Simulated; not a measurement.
Records of electronic-structure calculations.

```
! title: GaN: electron–phonon couplings between band-edge states
! method: DFT LDA, scalar-relativistic, plane waves, norm-conserving pseudopotentials
! program: unnamed code
! settings of one run: cutoff 1142.88 eV, 12×12×12 k-mesh, fixed occupations, PAW set nc
! cost: 3 runs, 7 min in all on 4 threads of Intel Xeon at 2.50GHz (Skylake/Cascade Lake), shared host (the runs of this entry)
! notes: Spin–orbit coupling is left out, which can shift and split bands of the heavier elements.
! valence band, between equivalent Γ–K at 0.44 valleys, optical mode at 648 cm⁻¹: |D| = 7.59 eV/Å, |g| = 134 meV
! valence band, between equivalent Γ–K at 0.44 valleys, acoustic mode at 271 cm⁻¹: |D| = 6.46 eV/Å, |g| = 176 meV
! valence band, between equivalent Γ–K at 0.44 valleys, optical mode at 413 cm⁻¹: |D| = 3.45 eV/Å, |g| = 76.2 meV
! valence band, between equivalent Γ–K at 0.44 valleys, optical mode at 248 cm⁻¹: |D| = 2.65 eV/Å, |g| = 75.4 meV
! valence band, between equivalent Γ–K at 0.44 valleys, acoustic mode at 293 cm⁻¹: |D| = 2.51 eV/Å, |g| = 65.7 meV
! valence band, between equivalent Γ–K at 0.44 valleys, optical mode at 584 cm⁻¹: |D| = 1.4 eV/Å, |g| = 26 meV
CELL_PARAMETERS angstrom
0.00000 2.08966 2.08966
2.08966 0.00000 2.08966
2.08966 2.08966 0.00000
ATOMIC_POSITIONS crystal
Ga 0.00000 0.00000 0.00000
N 0.50000 0.50000 0.50000
```

[Launcher and loader lines and one remark on files are left out of these logs.]

[Logs are printed without paths, hosts, clocks, repeated set-up lines and the standing remarks that a program may print on its own settings, such as how far it seeks lower states.]

[Hosts, paths, dates, database ids (printed as entryN), source tags and the programs' standing remarks are cut or masked in the printed files.]
